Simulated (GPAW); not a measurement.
# Ag L₃ ELNES/XANES of AgO (C2/c) from DFT, part 3 of 3

Aim: the dependence of the Ag L₃ near-edge features of AgO (C2/c) on volume.

GPAW 26.7.0; X-ray absorption from dipole matrix elements to empty bands, plane-wave PAW LDA.

So far. Step 4 (Spectrum with XCH, Ag atom 1): Main maxima below 30 eV (height): 0.4 eV (0.53), 6.4 eV (0.86) and 21.4 eV (2.05). At an L edge the dipole rule selects empty d (and weakly s) states on the absorber, and this run shows no strong white line at the onset. Step 4 (Spectrum with XCH, Ag atom 1): The energy difference (zero at 3395 eV) isn't read as a photon energy: for so heavy an absorber the terms left out (core spin–orbit splitting, the hole's spin, the functional's error) amount to tens of eV or more.

## (6) Spectrum with XCH, Ag atom 1

Shorter bonds are expected to push antibonding states and scattering resonances up, and longer ones down; the cell is scaled to test that.

Changed against the first core-hole run: volume scale from 1 to 0.97.

xas.py reads:

```python
import numpy as np
from ase import Atoms
from ase.parallel import parprint, paropen
from gpaw import GPAW, PW, FermiDirac, Mixer, MixerDif, setup_paths
from gpaw.test import gen
setup_paths.insert(0, '.')
gen('Ag', name='fch2p', xcname='LDA', corehole=(2, 1, 1), write_xml=True)
from gpaw.mpi import world
world.barrier()

atoms = Atoms('Ag6O6',
    cell=[[-1.63568654, 0, 5.18773492],
     [5.79288485, 0, 0],
     [2.89644242, 5.16429943, 0]],
    scaled_positions=[[0.5, 0.33333333, 0.83333333],
     [0.5, 0.66666667, 0.16666667],
     [0.5, 0, 0.5],
     [0, 0.16666667, 0.16666667],
     [0, 0.5, 0.5],
     [0, 0.83333333, 0.83333333],
     [0.75, 0.36133333, 0.27733333],
     [0.75, 0.69466667, 0.61066667],
     [0.75, 0.028, 0.944],
     [0.25, 0.63866667, 0.72266667],
     [0.25, 0.972, 0.056],
     [0.25, 0.30533333, 0.38933333]],
    pbc=True)
atoms.calc = calc = GPAW(legacy_gpaw=True, mode=PW(500), xc='LDA', setups={0: 'fch2p'},
    kpts={'size': (3, 4, 4), 'gamma': True}, occupations=FermiDirac(0.1),
    charge=-1, mixer=Mixer(0.1, 5, 50), maxiter=150,
    convergence={'density': 0.0001}, txt='scf.txt')
energy = atoms.get_potential_energy() + calc.get_reference_energy()
ef = calc.get_fermi_level()
out = dict(energy=energy, fermi=ef, forces=atoms.get_forces().tolist())
parprint(f'all-electron energy {energy:.4f} eV, Fermi level {ef:.4f} eV')
ev = np.array([[calc.get_eigenvalues(k, s) for k in range(len(calc.get_ibz_k_points()))] for s in range(calc.get_number_of_spins())])
out['homo'], out['lumo'], out['counts'] = ev[ev < ef].max(), ev[ev > ef].min(), sorted(set((ev < ef).sum((0, 2)).tolist()))
out['filled'] = (ev[:, 0] < ef).sum(1).tolist()

from ase.units import Ha
from gpaw.xas import dipole_matrix_elements
nb = int(calc.get_number_of_electrons() / 2) + 95
top, nb = nb, nb + 8 + nb // 12
nscf = calc.fixed_density(kpts={'size': (4, 4, 4), 'gamma': True}, nbands=nb,
    convergence={'bands': top, 'eigenstates': 1e-5}, maxiter=60, txt='nscf.txt')
cell = atoms.cell.array
ops = [cell.T @ U.T @ np.linalg.inv(cell.T) for U in nscf.wfs.kd.symmetry.op_scc]
E = np.arange(-6, 34, 0.1)
fwhm = np.interp(E, [4, 25], [2.4, 3.5])
Y, X, zero, highest = 0, 0, 1e9, 1e9
for spin in range(nscf.get_number_of_spins()):
    wfs = nscf.wfs
    A = dipole_matrix_elements(wfs.setups[0])
    eps = np.zeros((wfs.kd.nibzkpts, nb))
    d = np.zeros((3, A.shape[1], wfs.kd.nibzkpts, nb), complex)
    for kpt in wfs.kpt_u:
        if kpt.s == spin and 0 in kpt.P_ani:
            eps[kpt.k] = kpt.eps_n * Ha
            d[:, :, kpt.k] = (kpt.weight * wfs.nspins / 2) ** 0.5 * np.inner(A, kpt.P_ani[0])
    world.sum(eps)
    world.sum(d)
    T = np.einsum('amkn,bmkn->abkn', d, d.conj()).real
    T = sum(np.einsum('ai,ijkn,bj->abkn', R, T, R) for R in ops) / len(ops)
    empty = eps > ef
    zero, highest = min(zero, eps[empty].min()), min(highest, eps[:, top - 1].min())
    lines = [(eps, T, empty)] if spin == 0 else lines + [(eps, T, empty)]
for eps, T, empty in lines:
    f = np.einsum('aakn->akn', T).reshape(3, -1)
    x = eps.ravel() - zero
    w = np.interp(x, E, fwhm) / 2.35482
    g = np.exp(-0.5 * ((E[:, None] - x) / w) ** 2) / (w * (2 * np.pi) ** 0.5)
    Y = Y + (f * empty.ravel()) @ g.T
    X = X + (f * ~empty.ravel()) @ g.T
out.update(E=E.round(2).tolist(), xas=Y.tolist(), xes=X.tolist(), zero=zero, valid=highest - zero, nk=len(eps), nb=nb)
for i in range(0, len(E), 10):
    parprint(f'{E[i]:7.2f}', *(f'{v:10.3e}' for v in Y[:, i]))
import json
with paropen('out.json', 'w') as f:
    json.dump(out, f)
```

Command:

```console
OMP_NUM_THREADS=1 mpirun -n 2 gpaw python xas.py
```

Numbers of over 12 decimals in the logs are rounded to 6 here.

What it wrote:

```text
Input parameters:
  charge: -1
  convergence: {density: 0.0001}
  kpts: {gamma: True,
         size: (3, 4, 4)}
  maxiter: 150
  mixer: {backend: pulay,
          beta: 0.1,
          method: separate,
          nmaxold: 5,
          weight: 50}
  mode: {ecut: 500.0,
         name: pw}
  occupations: {fixmagmom: False,
                name: fermi-dirac,
                width: 0.1}
  setups: {0: fch2p}

Initialize ...

[...]
*d    :     0.227354
--------------------------------

Diagonalizing with gridspacing h=0.050

state   all-electron     PAW
-------------------------------
5s:      -0.484124    -0.484379
4p:      -2.742751    -2.743231
4d:      -0.772646    -0.773501
*f:                   -0.020772
-------------------------------
all-electron energy -875616.4152 eV, Fermi level 5.9755 eV
[...]
32.00  3.695e-06  3.153e-06  3.511e-06
  33.00  3.922e-06  3.337e-06  3.634e-06
[key lines of the parts left out:]
Converged after 15 iterations.
Dipole moment: (-0.054070, 0.176938, -0.000000) |e|*Ang
Free energy:    -65.789478
Fermi level: 5.97550
```

Wall time 7.3 min (2 MPI ranks of Arm Neoverse V1, shared host); peak memory 0.69 GiB.

```
E (eV)  first run  this run
  -2.0       0.04      0.05
  -1.0       0.23      0.27
   0.0       0.50      0.56
   1.0       0.48      0.52
   2.0       0.40      0.41
   3.0       0.51      0.52
   4.0       0.66      0.67
   5.0       0.77      0.78
   6.0       0.85      0.87
   7.0       0.83      0.88
   8.0       0.76      0.82
   9.0       0.75      0.78
  10.0       0.80      0.79
  11.0       0.80      0.83
  12.0       0.83      0.87
  13.0       0.93      0.92
  14.0       1.06      1.02
  15.0       1.24      1.19
  16.0       1.48      1.43
  17.0       1.71      1.66
  18.0       1.90      1.85
  19.0       2.00      1.97
  20.0       2.04      2.00
  21.0       2.05      1.99
  22.0       2.05      2.01
  23.0       1.99      2.00
  24.0       1.86      1.90
  25.0       1.73      1.75
  26.0       1.64      1.63
  27.0       1.60      1.57
  28.0       1.59      1.56
  29.0       1.57      1.55
  30.0       1.57      1.55
  31.0       1.60      1.57
  32.0       1.69      1.63
```

This run also has another mesh (4×4×4 against 3×4×4), so the 3 % r.m.s. difference can't be laid on the changed setting alone. The highest intensity below 24 eV goes from 21.4 eV (2.05) to 22.4 eV (2.01).

The photon energy of the zero moves by +0.08 eV.

## (7) Reference energy of the supercell

The cell and mesh change for the next run, so it gets a reference energy of its own.

The cell differs from the one that the last finished run ended in (a 5.439 → 5.549 Å, b 5.793 → 5.910 Å, c 5.921 → 6.041 Å).

scf.py reads:

```python
import numpy as np
from ase import Atoms
from ase.parallel import parprint, paropen
from gpaw import GPAW, PW, FermiDirac, Mixer, MixerDif, setup_paths
from gpaw.test import gen
setup_paths.insert(0, '.')
gen('Ag', name='nch2p', xcname='LDA', corehole=(2, 1, 0), write_xml=True)
from gpaw.mpi import world
world.barrier()

atoms = Atoms('Ag6O6',
    cell=[[-1.66873961, 0, 5.29256589],
     [5.90994436, 0, 0],
     [2.95497218, 5.26865682, 0]],
    scaled_positions=[[0.5, 0.33333333, 0.83333333],
     [0.5, 0.66666667, 0.16666667],
     [0.5, 0, 0.5],
     [0, 0.16666667, 0.16666667],
     [0, 0.5, 0.5],
     [0, 0.83333333, 0.83333333],
     [0.75, 0.36133333, 0.27733333],
     [0.75, 0.69466667, 0.61066667],
     [0.75, 0.028, 0.944],
     [0.25, 0.63866667, 0.72266667],
     [0.25, 0.972, 0.056],
     [0.25, 0.30533333, 0.38933333]],
    pbc=True)
atoms.calc = calc = GPAW(legacy_gpaw=True, mode=PW(500), xc='LDA', setups={0: 'nch2p'},
    kpts={'size': (3, 3, 3), 'gamma': True}, occupations=FermiDirac(0.1),
    charge=0, mixer=Mixer(0.1, 5, 50), maxiter=150,
    convergence={'density': 0.0001}, txt='scf.txt')
energy = atoms.get_potential_energy() + calc.get_reference_energy()
ef = calc.get_fermi_level()
out = dict(energy=energy, fermi=ef, forces=atoms.get_forces().tolist())
parprint(f'all-electron energy {energy:.4f} eV, Fermi level {ef:.4f} eV')
ev = np.array([[calc.get_eigenvalues(k, s) for k in range(len(calc.get_ibz_k_points()))] for s in range(calc.get_number_of_spins())])
out['homo'], out['lumo'], out['counts'] = ev[ev < ef].max(), ev[ev > ef].min(), sorted(set((ev < ef).sum((0, 2)).tolist()))
out['filled'] = (ev[:, 0] < ef).sum(1).tolist()
import json
with paropen('out.json', 'w') as f:
    json.dump(out, f)
```

Command:

```console
OMP_NUM_THREADS=1 mpirun -n 2 gpaw python scf.py
```

What it wrote:

```text
Input parameters:
  convergence: {density: 0.0001}
  kpts: {gamma: True,
         size: (3, 3, 3)}
  maxiter: 150
  mixer: {backend: pulay,
          beta: 0.1,
          method: separate,
          nmaxold: 5,
          weight: 50}
  mode: {ecut: 500.0,
         name: pw}
  occupations: {fixmagmom: False,
                name: fermi-dirac,
                width: 0.1}
  setups: {0: nch2p}

Initialize ...

[...]
*s    :     0.826971
4p(6) :    -2.156374     0.098157
5p(0) :    -0.031010     1.000632
4d(10):    -0.281652     0.447815
*d    :     0.718348
--------------------------------

Diagonalizing with gridspacing h=0.050

state   all-electron     PAW
-------------------------------
5s:      -0.173029    -0.173164
4p:      -2.156374    -2.156890
4d:      -0.281652    -0.282465
*f:                    0.070818
-------------------------------
all-electron energy -879010.9903 eV, Fermi level 4.9392 eV
[key lines of the parts left out:]
Converged after 11 iterations.
Dipole moment: (-0.000000, -0.000000, -0.000000) |e|*Ang
Free energy:    -56.450857
Fermi level: 4.93923
```

It took 62 s on 2 MPI ranks; peak memory 0.32 GiB.

Reference energy: -879010.990 eV with the cores included.

## (8) Spectrum with XCH, Ag atom 1

Shorter bonds are expected to push antibonding states and scattering resonances up, and longer ones down; the cell is scaled to test that.

Changed against the first core-hole run: volume scale from 1 to 1.03; the field's mesh follows (3×4×4 to 3×3×3).

Changes to xas.py since step 6:

```diff
@@ -11,5 +11,5 @@
 atoms = Atoms('Ag6O6',
-    cell=[[-1.63568654, 0, 5.18773492],
-     [5.79288485, 0, 0],
-     [2.89644242, 5.16429943, 0]],
+    cell=[[-1.66873961, 0, 5.29256589],
+     [5.90994436, 0, 0],
+     [2.95497218, 5.26865682, 0]],
     scaled_positions=[[0.5, 0.33333333, 0.83333333],
@@ -28,3 +28,3 @@
 atoms.calc = calc = GPAW(legacy_gpaw=True, mode=PW(500), xc='LDA', setups={0: 'fch2p'},
-    kpts={'size': (3, 4, 4), 'gamma': True}, occupations=FermiDirac(0.1),
+    kpts={'size': (3, 3, 3), 'gamma': True}, occupations=FermiDirac(0.1),
     charge=-1, mixer=Mixer(0.1, 5, 50), maxiter=150,
@@ -41,5 +41,5 @@
 from gpaw.xas import dipole_matrix_elements
-nb = int(calc.get_number_of_electrons() / 2) + 95
+nb = int(calc.get_number_of_electrons() / 2) + 101
 top, nb = nb, nb + 8 + nb // 12
-nscf = calc.fixed_density(kpts={'size': (4, 4, 4), 'gamma': True}, nbands=nb,
+nscf = calc.fixed_density(kpts={'size': (3, 4, 4), 'gamma': True}, nbands=nb,
     convergence={'bands': top, 'eigenstates': 1e-5}, maxiter=60, txt='nscf.txt')
```

Command:

```console
OMP_NUM_THREADS=1 mpirun -n 2 gpaw python xas.py
```

What it wrote:

```text
Input parameters:
  charge: -1
  convergence: {density: 0.0001}
  kpts: {gamma: True,
         size: (3, 3, 3)}
  maxiter: 150
  mixer: {backend: pulay,
          beta: 0.1,
          method: separate,
          nmaxold: 5,
          weight: 50}
  mode: {ecut: 500.0,
         name: pw}
  occupations: {fixmagmom: False,
                name: fermi-dirac,
                width: 0.1}
  setups: {0: fch2p}

Initialize ...

[...]
*d    :     0.227354
--------------------------------

Diagonalizing with gridspacing h=0.050

state   all-electron     PAW
-------------------------------
5s:      -0.484124    -0.484379
4p:      -2.742751    -2.743231
4d:      -0.772646    -0.773501
*f:                   -0.020772
-------------------------------
all-electron energy -875616.1168 eV, Fermi level 5.1193 eV
[...]
32.00  3.970e-06  3.460e-06  3.630e-06
  33.00  4.117e-06  3.572e-06  3.795e-06
[key lines of the parts left out:]
Converged after 15 iterations.
Dipole moment: (-0.055701, 0.194112, -0.000000) |e|*Ang
Free energy:    -65.493608
Fermi level: 5.11926
```

It took 5.4 min on 2 MPI ranks; peak memory 0.6 GiB.

| E (eV) | first run | this run |
| --- | --- | --- |
| -2.0 | 0.04 | 0.04 |
| -1.0 | 0.23 | 0.22 |
| 0.0 | 0.50 | 0.45 |
| 1.0 | 0.48 | 0.45 |
| 2.0 | 0.40 | 0.39 |
| 3.0 | 0.51 | 0.51 |
| 4.0 | 0.66 | 0.65 |
| 5.0 | 0.77 | 0.76 |
| 6.0 | 0.85 | 0.82 |
| 7.0 | 0.83 | 0.78 |
| 8.0 | 0.76 | 0.71 |
| 9.0 | 0.75 | 0.73 |
| 10.0 | 0.80 | 0.77 |
| 11.0 | 0.80 | 0.78 |
| 12.0 | 0.83 | 0.82 |
| 13.0 | 0.93 | 0.94 |
| 14.0 | 1.06 | 1.09 |
| 15.0 | 1.24 | 1.29 |
| 16.0 | 1.48 | 1.53 |
| 17.0 | 1.71 | 1.77 |
| 18.0 | 1.90 | 1.94 |
| 19.0 | 2.00 | 2.03 |
| 20.0 | 2.04 | 2.06 |
| 21.0 | 2.05 | 2.07 |
| 22.0 | 2.05 | 2.05 |
| 23.0 | 1.99 | 1.96 |
| 24.0 | 1.86 | 1.83 |
| 25.0 | 1.73 | 1.71 |
| 26.0 | 1.64 | 1.64 |
| 27.0 | 1.60 | 1.61 |
| 28.0 | 1.59 | 1.60 |
| 29.0 | 1.57 | 1.58 |
| 30.0 | 1.57 | 1.59 |
| 31.0 | 1.60 | 1.66 |
| 32.0 | 1.69 | 1.76 |

Against the first run the r.m.s. difference is 2 %. The highest intensity below 24 eV goes from 21.4 eV (2.05) to 21.0 eV (2.07).

The photon energy of the zero moves by -0.06 eV.

## (9) Supercell without a hole, the energy reference

The cell changes for the next run, so it gets a reference energy of its own.

The cell differs from the one that the last finished run ended in (a 5.549 → 5.603 Å, b 5.910 → 5.967 Å, c 6.041 → 6.099 Å).

Changes to scf.py since step 7:

```diff
@@ -11,5 +11,5 @@
 atoms = Atoms('Ag6O6',
-    cell=[[-1.66873961, 0, 5.29256589],
-     [5.90994436, 0, 0],
-     [2.95497218, 5.26865682, 0]],
+    cell=[[-1.68478617, 0, 5.34345907],
+     [5.96677424, 0, 0],
+     [2.98338712, 5.31932009, 0]],
     scaled_positions=[[0.5, 0.33333333, 0.83333333],
```

Command:

```console
OMP_NUM_THREADS=1 mpirun -n 2 gpaw python scf.py
```

What it wrote:

```text
Input parameters:
  convergence: {density: 0.0001}
  kpts: {gamma: True,
         size: (3, 3, 3)}
  maxiter: 150
  mixer: {backend: pulay,
          beta: 0.1,
          method: separate,
          nmaxold: 5,
          weight: 50}
  mode: {ecut: 500.0,
         name: pw}
  occupations: {fixmagmom: False,
                name: fermi-dirac,
                width: 0.1}
  setups: {0: nch2p}

Initialize ...

[...]
*s    :     0.826971
4p(6) :    -2.156374     0.098157
5p(0) :    -0.031010     1.000632
4d(10):    -0.281652     0.447815
*d    :     0.718348
--------------------------------

Diagonalizing with gridspacing h=0.050

state   all-electron     PAW
-------------------------------
5s:      -0.173029    -0.173164
4p:      -2.156374    -2.156890
4d:      -0.281652    -0.282465
*f:                    0.070818
-------------------------------
all-electron energy -879010.6164 eV, Fermi level 4.5439 eV
[key lines of the parts left out:]
Converged after 12 iterations.
Dipole moment: (-0.000000, -0.000000, -0.000000) |e|*Ang
Free energy:    -56.081407
Fermi level: 4.54387
```

Elapsed: 67 s, on 2 MPI ranks; peak memory 0.33 GiB; 2.2 min of CPU time.

Reference energy: -879010.616 eV with the cores included.

## (10) Spectrum with XCH, Ag atom 1

Shorter bonds are expected to push antibonding states and scattering resonances up, and longer ones down; the cell is scaled to test that.

Changed against the first core-hole run: volume scale from 1 to 1.06; the field's mesh follows (3×4×4 to 3×3×3).

Changes to xas.py since step 8:

```diff
@@ -11,5 +11,5 @@
 atoms = Atoms('Ag6O6',
-    cell=[[-1.66873961, 0, 5.29256589],
-     [5.90994436, 0, 0],
-     [2.95497218, 5.26865682, 0]],
+    cell=[[-1.68478617, 0, 5.34345907],
+     [5.96677424, 0, 0],
+     [2.98338712, 5.31932009, 0]],
     scaled_positions=[[0.5, 0.33333333, 0.83333333],
@@ -41,3 +41,3 @@
 from gpaw.xas import dipole_matrix_elements
-nb = int(calc.get_number_of_electrons() / 2) + 101
+nb = int(calc.get_number_of_electrons() / 2) + 104
 top, nb = nb, nb + 8 + nb // 12
```

Command:

```console
OMP_NUM_THREADS=1 mpirun -n 2 gpaw python xas.py
```

What it wrote:

```text
Input parameters:
  charge: -1
  convergence: {density: 0.0001}
  kpts: {gamma: True,
         size: (3, 3, 3)}
  maxiter: 150
  mixer: {backend: pulay,
          beta: 0.1,
          method: separate,
          nmaxold: 5,
          weight: 50}
  mode: {ecut: 500.0,
         name: pw}
  occupations: {fixmagmom: False,
                name: fermi-dirac,
                width: 0.1}
  setups: {0: fch2p}

Initialize ...

[...]
*d    :     0.227354
--------------------------------

Diagonalizing with gridspacing h=0.050

state   all-electron     PAW
-------------------------------
5s:      -0.484124    -0.484379
4p:      -2.742751    -2.743231
4d:      -0.772646    -0.773501
*f:                   -0.020772
-------------------------------
all-electron energy -875615.8129 eV, Fermi level 4.7232 eV
[...]
32.00  4.087e-06  3.572e-06  3.738e-06
  33.00  4.144e-06  3.617e-06  3.894e-06
[key lines of the parts left out:]
Converged after 15 iterations.
Dipole moment: (-0.054070, 0.204744, -0.000000) |e|*Ang
Free energy:    -65.193333
Fermi level: 4.72325
```

Wall time 5.5 min (2 MPI ranks); peak memory 0.61 GiB; 11 min of CPU time.

```csv
E (eV),first run,this run
-2.0,0.04,0.04
-1.0,0.23,0.21
0.0,0.50,0.43
1.0,0.48,0.43
2.0,0.40,0.39
3.0,0.51,0.51
4.0,0.66,0.65
5.0,0.77,0.74
6.0,0.85,0.79
7.0,0.83,0.73
8.0,0.76,0.68
9.0,0.75,0.70
10.0,0.80,0.75
11.0,0.80,0.77
12.0,0.83,0.82
13.0,0.93,0.95
14.0,1.06,1.11
15.0,1.24,1.33
16.0,1.48,1.59
17.0,1.71,1.82
18.0,1.90,1.98
19.0,2.00,2.05
20.0,2.04,2.07
21.0,2.05,2.08
22.0,2.05,2.04
23.0,1.99,1.94
24.0,1.86,1.81
25.0,1.73,1.70
26.0,1.64,1.65
27.0,1.60,1.62
28.0,1.59,1.60
29.0,1.57,1.59
30.0,1.57,1.63
31.0,1.60,1.72
32.0,1.69,1.82
```

Against the first run the r.m.s. difference is 4 %. The highest intensity below 24 eV goes from 21.4 eV (2.05) to 20.8 eV (2.08).

The photon energy of the zero moves by -0.13 eV.

## (11) The volumes side by side

```
volume  nearest distance (Å)  shift of the zero (eV)  maximum 1 (eV above own zero)  maximum 2 (eV above own zero)  maximum 3 (eV above own zero)
  0.97                 2.021                   +0.08                            0.4                            6.6                           22.4
     1                 2.042                   +0.00                            0.4                            6.4                           21.4
  1.03                 2.062                   -0.06                            0.4                            6.2                           21.0
  1.06                 2.082                   -0.13                            0.4                            6.0                           20.8
```

The curves, each shifted by its zero's change so that they share one photon-energy axis, counted from the zero at V × 1:

| E (eV) | V × 0.97 | V × 1 | V × 1.03 | V × 1.06 |
| --- | --- | --- | --- | --- |
| -2.0 | 0.05 | 0.04 | 0.05 | 0.05 |
| -1.0 | 0.25 | 0.23 | 0.23 | 0.24 |
| 0.0 | 0.54 | 0.50 | 0.46 | 0.45 |
| 1.0 | 0.53 | 0.48 | 0.44 | 0.42 |
| 2.0 | 0.41 | 0.40 | 0.40 | 0.40 |
| 3.0 | 0.50 | 0.51 | 0.52 | 0.53 |
| 4.0 | 0.66 | 0.66 | 0.66 | 0.66 |
| 5.0 | 0.77 | 0.77 | 0.76 | 0.75 |
| 6.0 | 0.87 | 0.85 | 0.82 | 0.78 |
| 7.0 | 0.88 | 0.83 | 0.78 | 0.72 |
| 8.0 | 0.82 | 0.76 | 0.71 | 0.67 |
| 9.0 | 0.78 | 0.75 | 0.73 | 0.71 |
| 10.0 | 0.79 | 0.80 | 0.77 | 0.75 |
| 11.0 | 0.82 | 0.80 | 0.78 | 0.77 |
| 12.0 | 0.86 | 0.83 | 0.83 | 0.83 |
| 13.0 | 0.92 | 0.93 | 0.95 | 0.97 |
| 14.0 | 1.01 | 1.06 | 1.10 | 1.14 |
| 15.0 | 1.17 | 1.24 | 1.30 | 1.36 |
| 16.0 | 1.41 | 1.48 | 1.55 | 1.62 |
| 17.0 | 1.64 | 1.71 | 1.78 | 1.85 |
| 18.0 | 1.84 | 1.90 | 1.95 | 2.00 |
| 19.0 | 1.96 | 2.00 | 2.03 | 2.06 |
| 20.0 | 2.00 | 2.04 | 2.06 | 2.08 |
| 21.0 | 1.99 | 2.05 | 2.07 | 2.08 |
| 22.0 | 2.01 | 2.05 | 2.04 | 2.03 |
| 23.0 | 2.00 | 1.99 | 1.95 | 1.92 |
| 24.0 | 1.91 | 1.86 | 1.82 | 1.79 |
| 25.0 | 1.76 | 1.73 | 1.70 | 1.69 |
| 26.0 | 1.64 | 1.64 | 1.64 | 1.65 |
| 27.0 | 1.57 | 1.60 | 1.61 | 1.62 |
| 28.0 | 1.56 | 1.59 | 1.59 | 1.60 |
| 29.0 | 1.55 | 1.57 | 1.58 | 1.59 |
| 30.0 | 1.55 | 1.57 | 1.59 | 1.64 |
| 31.0 | 1.57 | 1.60 | 1.66 | 1.74 |
| 32.0 | 1.63 | 1.69 | 1.77 | 1.83 |

## (12) What came out

```
absorber and edge             : Ag L₃, atom 1 of the ground-state input (counted from 1)
surroundings                  : 2 O at 2.04 Å and 2 O at 2.36 Å (distorted square planar, site symmetry -1)
highest intensity below 24 eV : 21.4 eV above the zero, height 2.05
```

**Reading.** From V × 0.97 to V × 1.06 the nearest distance grows by 0.061 Å and the zero moves by -0.21 eV. Above their own zero, the maxima move from 0.4 to 0.4 eV, from 6.6 to 6.0 eV and from 22.4 to 20.8 eV. The one highest in energy moves most, in the direction that the rule ΔE·R² ≈ constant for scattering resonances gives. The meshes differ between volumes, which adds to the changes. The Ag L₃ edge of atom 1, with 2 O at 2.04 Å and 2 O at 2.36 Å (distorted square planar, site symmetry -1), has its highest intensity of the first 24 eV at 21.4 eV above the zero, 2.1 times the mean level of the first 20 eV (Gaussian full width 2.4 eV up to 4 eV, rising linearly to 3.5 eV at 25 eV). At the Ag L₃ edge of atom 1 polarisation matters most near 4.0 eV, where the curves differ by 0.5 on this scale. Only the L₃ part is meant: spin–orbit coupling of the core level isn't computed and the L₂ copy isn't added. The script folds with a Gaussian, whereas the core hole's own line is a Lorentzian, so the onset is too steep and the first peak too high. The unit cell's mesh shows no gap over 0.35 eV. That is right for a metallic compound; for a small-gap or correlated insulator it would be the fault of the functional or of the assumed magnetic order, and the hole would be screened too well. The holes are only 5.5 Å apart, so the shape is probably not converged with cell size; no larger cell was run here. The mesh is coarse (0.40 Å⁻¹ between points), so small maxima may be mesh ripples. Lifetime broadening is put in by hand, and intensities beyond about 20 eV depend on it and on the partial waves. The structure is a published determination, not relaxed.

[Banner, clock and machine lines of the logs are left out without a mark of their own.]

[Logs are printed without paths, hosts, clocks, repeated set-up lines and the standing remarks that a program may print on its own settings, such as how far it seeks lower states.]

[Hosts, paths, dates, database ids (printed as entryN), source tags and the programs' standing remarks are cut or masked in the printed files.]

[Lists of maxima count a maximum above −3 eV only where it reaches 4 % of the highest in the window and stands out from its surroundings by 2 % of it (1.5 % where it reaches 55 %); shoulders and weaker maxima are passed over, and of the rest the first, up to two pre-edge ones and the few strongest are named.]
